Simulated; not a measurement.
# Cost against accuracy in the optics of ZnS (Wurtzite-2H), part 2 of 2

Settings are changed, step by step, from a base run on ZnS (Wurtzite-2H). The cell comes from an older database entry, whose edges can differ from later determinations, mostly by under a per cent.

DFT, PBE, plane-wave PAW, default files, scalar-relativistic, independent-particle optical response without local fields.

So far, electronic dielectric constant ε∞, mean over x, y and z (by symmetry where fewer were run): step 2 (spectrum) 6.25.

The database entry behind the starting cell differs from later determinations by our own check (about 0.4 % short), so it need not match the best structure at ambient conditions.

In doubt: masses and optical values from hybrid runs of this build are listed as unsure, which bears on optical spectra.

### 6. Functional r2SCAN

The geometry of step 2 again, with the functional and the cutoff changed.

One rung up from the GGA: a meta-GGA.

This step: DFT, r2SCAN, plane-wave PAW, default files, scalar-relativistic, independent-particle optical response without local fields.

The input, input.yaml:

```yaml
crystal:
  lattice:
    - [3.811, 0.0, 0.0]
    - [-1.9055, 3.3004228138, 0.0]
    - [0.0, 0.0, 6.234]
  atoms:
    - { symbol: Zn, position: [0.6666666667, 0.3333333333, 0.5] }
    - { symbol: Zn, position: [0.3333333333, 0.6666666667, 0.0] }
    - { symbol: S, position: [0.6666666667, 0.3333333333, 0.885] }
    - { symbol: S, position: [0.3333333333, 0.6666666667, 0.385] }
kpoints:
  mp_grid: { grid: [7, 7, 4] }
scf:
  occupations: { method: fixed }
hamiltonian:
  xc: r2scan
  pseudopotentials: { kind: paw }
output:
  optics:
    e_range: [0, 20]
    de: 0.05
    sigma: 0.1
    nscf_kmesh: { grid: [9, 9, 4] }
    bands: { spectra_wanted_up_to: 20 }
```

Total energies of two functionals don't compare. The cutoff isn't typed and follows the default for these files.

Started as:

```bash
> dft run input.yaml --threads 4 --pin off --max-ram 8192MiB --backend cpu --events-out ev --progress --plain --runs-dir out
```

Numbers of over 12 decimals in the logs are rounded to 6 here.

What it wrote:

```text
[...]
Crystal: 4 atoms, lattice volume = 78.411 Å³
Basis set: ecut = 500 eV, 1973 PW (Γ), exchange–correlation on 120×120×192 points (64 copies of the dense FFT grid, shifted against one another)
Bands: 22, of which v1, the nominal top of the filled ones, is band 18 counted from 1 (17 counted from 0)
[...]
k-points: 24 of 196 (time reversal used)
[...]
SCF 1 converged in 10 iterations: F = -8466.868702 eV  dr2 = 1.26e-12
[...]
SCF converged after 10 iterations
Free energy (F): -8466.868702 eV
[...]
Fermi energy:    5.587276 eV
[...]
(head of the table of spectra)
# eps_inf(xx yy zz) = 5.588336 5.588336 5.615062
# eps_inf_bands = all
# eps_inf_summed_bands(xx yy zz) = 5.526335 5.526335 5.552955
# eps_inf_completed(xx yy zz) = 5.588336 5.588336 5.615062
# k_sum = mesh_cells
# eps2_relative_error = 0.0006
# eps_inf_relative_error = 0.0038
# f_sum_n_eff(xx yy zz) = 18.423825 18.423825 18.403038 of n_electrons = 36.000000
# f_sum_n_eff_momentum_only(xx yy zz) = 18.318517 18.318517 18.242416
# n_bands = 58
# n_bands_set_by = photon_energy
# valid_up_to_ev = 32.233227
# evaluated_top_ev = 48.400000
# all_electron_strengths = true
# band_completion = completed
# lanczos_steps = 8
# wanted_up_to_ev = 20.000000
# change_inside_cells = 0.0005 (estimated)
```

Wall time 1.7 min (4 threads of Arm Neoverse V1, shared host); peak memory 1.2 GiB.

This step gave:

| Quantity | Value |
| --- | --- |
| electronic dielectric constant ε∞, mean over x, y and z (by symmetry where fewer were run) | 5.597 |
| absorption onset, first axis (α over 10⁴ cm⁻¹, or the direct gap if that lies higher) | 2.859 eV |
| main peak of Im epsilon, first axis | 7.429 eV |
| photocurrent from vertical transitions in a film 500 nm thick on a perfect mirror (two passes), AM1.5G, no front reflection, all carriers collected | 2.622 mA/cm² |
| least direct gap on the mesh | 2.817 eV |
| spectra valid up to | 32.23 eV |
| electrons in the f-sum | 18.42 |

The Im ε, E ∥ x or y has structure finer than the step of the table below, so its rows give means over 0.5 eV, whole bins alone (the curve runs from 0 to 20 eV). Peaks (eV: height): base run 5.40: 12.2, 5.85: 12.3, 6.95: 12.8; functional r2SCAN 5.85: 11.9, 6.30: 11.9, 7.45: 12.0.

The runs together, line E ∥ x or y. Im ε, E ∥ x or y against photon energy; means over each step:

```tsv
photon energy (eV)	base run	functional r2SCAN
1.5	0	0
2.0	0.0134	0
2.5	0.578	0.00204
3.0	0.977	0.388
3.5	1.27	0.783
4.0	3.10	1.05
4.5	4.70	2.56
5.0	7.91	4.30
5.5	11.1	7.35
6.0	10.3	10.9
6.5	9.21	9.93
7.0	11.3	8.90
7.5	7.91	10.6
8.0	6.19	7.56
8.5	5.88	5.99
9.0	3.79	5.74
9.5	3.23	3.75
10.0	3.30	3.06
10.5	2.90	3.16
11.0	1.93	2.94
11.5	1.55	2.12
12.0	1.44	1.55
12.5	1.14	1.47
13.0	1.07	1.23
13.5	0.922	1.03
14.0	0.750	1.01
14.5	0.738	0.785
15.0	0.644	0.762
15.5	0.533	0.674
16.0	0.464	0.581
16.5	0.456	0.483
17.0	0.453	0.446
17.5	0.414	0.455
18.0	0.393	0.442
18.5	0.387	0.399
19.0	0.411	0.398
19.5	0.413	0.382
```

ε∞ goes from 6.25 to 5.60, the least direct gap goes from 2.25 to 2.82 eV, the onset goes from 2.29 to 2.86 eV and the main peak goes from 6.95 to 7.43 eV, at 1.3 times the base run's time.

### 7. Static response with local fields, r2SCAN

A static field by perturbation theory: the induced potential is included, and the Born charges come with it.

This step: DFT, r2SCAN, plane-wave PAW, default files, scalar-relativistic, static field response by perturbation theory with local fields.

input.yaml: that of step 6 with these lines changed.

```diff
@@ -17,8 +17,2 @@
   pseudopotentials: { kind: paw }
-output:
-  optics:
-    e_range: [0, 20]
-    de: 0.05
-    sigma: 0.1
-    nscf_kmesh: { grid: [9, 9, 4] }
-    bands: { spectra_wanted_up_to: 20 }
+dielectric: {}
```

What it wrote:

```text
[...]
Crystal: 4 atoms, lattice volume = 78.411 Å³
Basis set: ecut = 500 eV, 1973 PW (Γ), exchange–correlation on 120×120×192 points (64 copies of the dense FFT grid, shifted against one another)
Bands: 22, of which v1, the nominal top of the filled ones, is band 18 counted from 1 (17 counted from 0)
[...]
k-points: 60 of 196 (irreducible under 2 space group operations, time reversal used)
[...]
SCF 1 converged in 9 iterations: F = -8466.868702 eV  dr2 = 4.19e-11
[...]
DFPT response loops at Γ: preconditioner auto → Resta (q_TF=auto, 2.396 Å⁻¹)  ε∞=4.6 (no band partly filled); β = 1.00, the filter's whole step (`scf.mixing.beta` (0.50) is not read by the response loops at its default; to damp them type it under 1.00, their step now; it binds the ground state too); Broyden in place of MSR1
[...]
Bands: 19, of which v1, the nominal top of the filled ones, is band 18 counted from 1 (17 counted from 0)
k-points: 40 of 256 (irreducible under 4 space group operations, time reversal used)
[...]
SCF 1 converged in 4 iterations: F = -8466.859788 eV  dr2 = 2.20e-8
[...]
SCF converged after 9 iterations
Free energy (F): -8466.868702 eV
[...]
Fermi energy:    5.587276 eV
[...]
ε∞ (high-frequency dielectric tensor):
[...]
solved inside a basis spanned on kpoints, on 8×8×4 k-points, its susceptibility summed on 14×14×8: ε∞ is read to err by 1.7e-2, Z* by 1.6e-2 e (field_mesh: kpoints solves on kpoints); Z* is corrected for what the basis lacks
```

Wall time 91 s (4 threads); peak memory 1.3 GiB; 5.5 min of CPU time.

Read-outs, printed or worked out from the files:

| Quantity | Value |
| --- | --- |
| electronic dielectric constant ε∞, mean over x, y and z (by symmetry where fewer were run) | 5.383 |

ε∞ with local fields:

```
5.36 0.00 0.00
0.00 5.36 0.00
0.00 0.00 5.42
```

Diagonal elements. Born, by row:

```tsv
atom	Z*xx (e)	Z*yy (e)	Z*zz (e)
Zn1	1.942	1.942	2.042
Zn2	1.942	1.942	2.042
S3	-1.942	-1.942	-2.042
S4	-1.942	-1.942	-2.042
```

The principal values of the ε∞ with local fields are 5.36, 5.36 and 5.42.

### 8. Cost and result

Missteps, static runs and runs along another axis are left out of this table.

Times are for 4 threads of Arm Neoverse V1, shared host. Results by setting:

```tsv
no.	run	electronic dielectric constant ε∞, mean over x, y and z (by symmetry where fewer were run)	least direct gap on the mesh (eV)	time	memory (GiB)
1	spectrum	6.247	2.247	79 s	0.92
2	base functional on a coarse mesh, 6×6×3 (k not converged)	6.424	2.244	2.6 s	0.32
3	hybrid HSE06 (k not converged)	4.927	3.468	5.9 min	0.98
4	functional LDA	6.625	1.989	79 s	0.92
5	functional r2SCAN	5.597	2.817	1.7 min	1.2
```

### 9. What came out

```json
{"electronic dielectric constant ε∞, mean over x, y and z (by symmetry where fewer were run) (independent particles)": "6.25", "absorption onset, first axis (α over 10⁴ cm⁻¹, or the direct gap if that lies higher)": "2.29 eV", "main peak of Im epsilon, first axis": "6.95 eV", "photocurrent from vertical transitions in a film 500 nm thick on a perfect mirror (two passes), AM1.5G, no front reflection, all carriers collected": "8.88 mA/cm²", "electronic dielectric constant ε∞, mean over x, y and z (by symmetry where fewer were run) (static response with local fields, r2SCAN)": "5.38"}
```

What this shows: ε∞ moves most in “hybrid HSE06, against base functional on a coarse mesh, 6×6×3” (-23 %), “functional r2SCAN” (-10 %) and “functional LDA” (+6 %). The absorption coefficient passes 10⁴ cm⁻¹ at 2.29 eV, inside the visible range. Across the runs of step 8 the electronic dielectric constant ε∞, mean over x, y and z (by symmetry where fewer were run) runs from 4.93 (hybrid HSE06 (k not converged)) to 6.63 (functional LDA), while the wall time spans a factor of 138. In the base spectrum excitons and phonon-assisted transitions are missing, and so are local fields; PBE gaps are as a rule too small, which pulls the onset down and ε∞ up. In the base run ε includes the program's bounded estimate of what the bands above those summed add.

[Logs are printed without paths, hosts, clocks, repeated set-up lines and the standing remarks that a program may print on its own settings, such as how far it seeks lower states.]

[Hosts, paths, dates, database ids (printed as entryN), source tags and the programs' standing remarks are cut or masked in the printed files.]
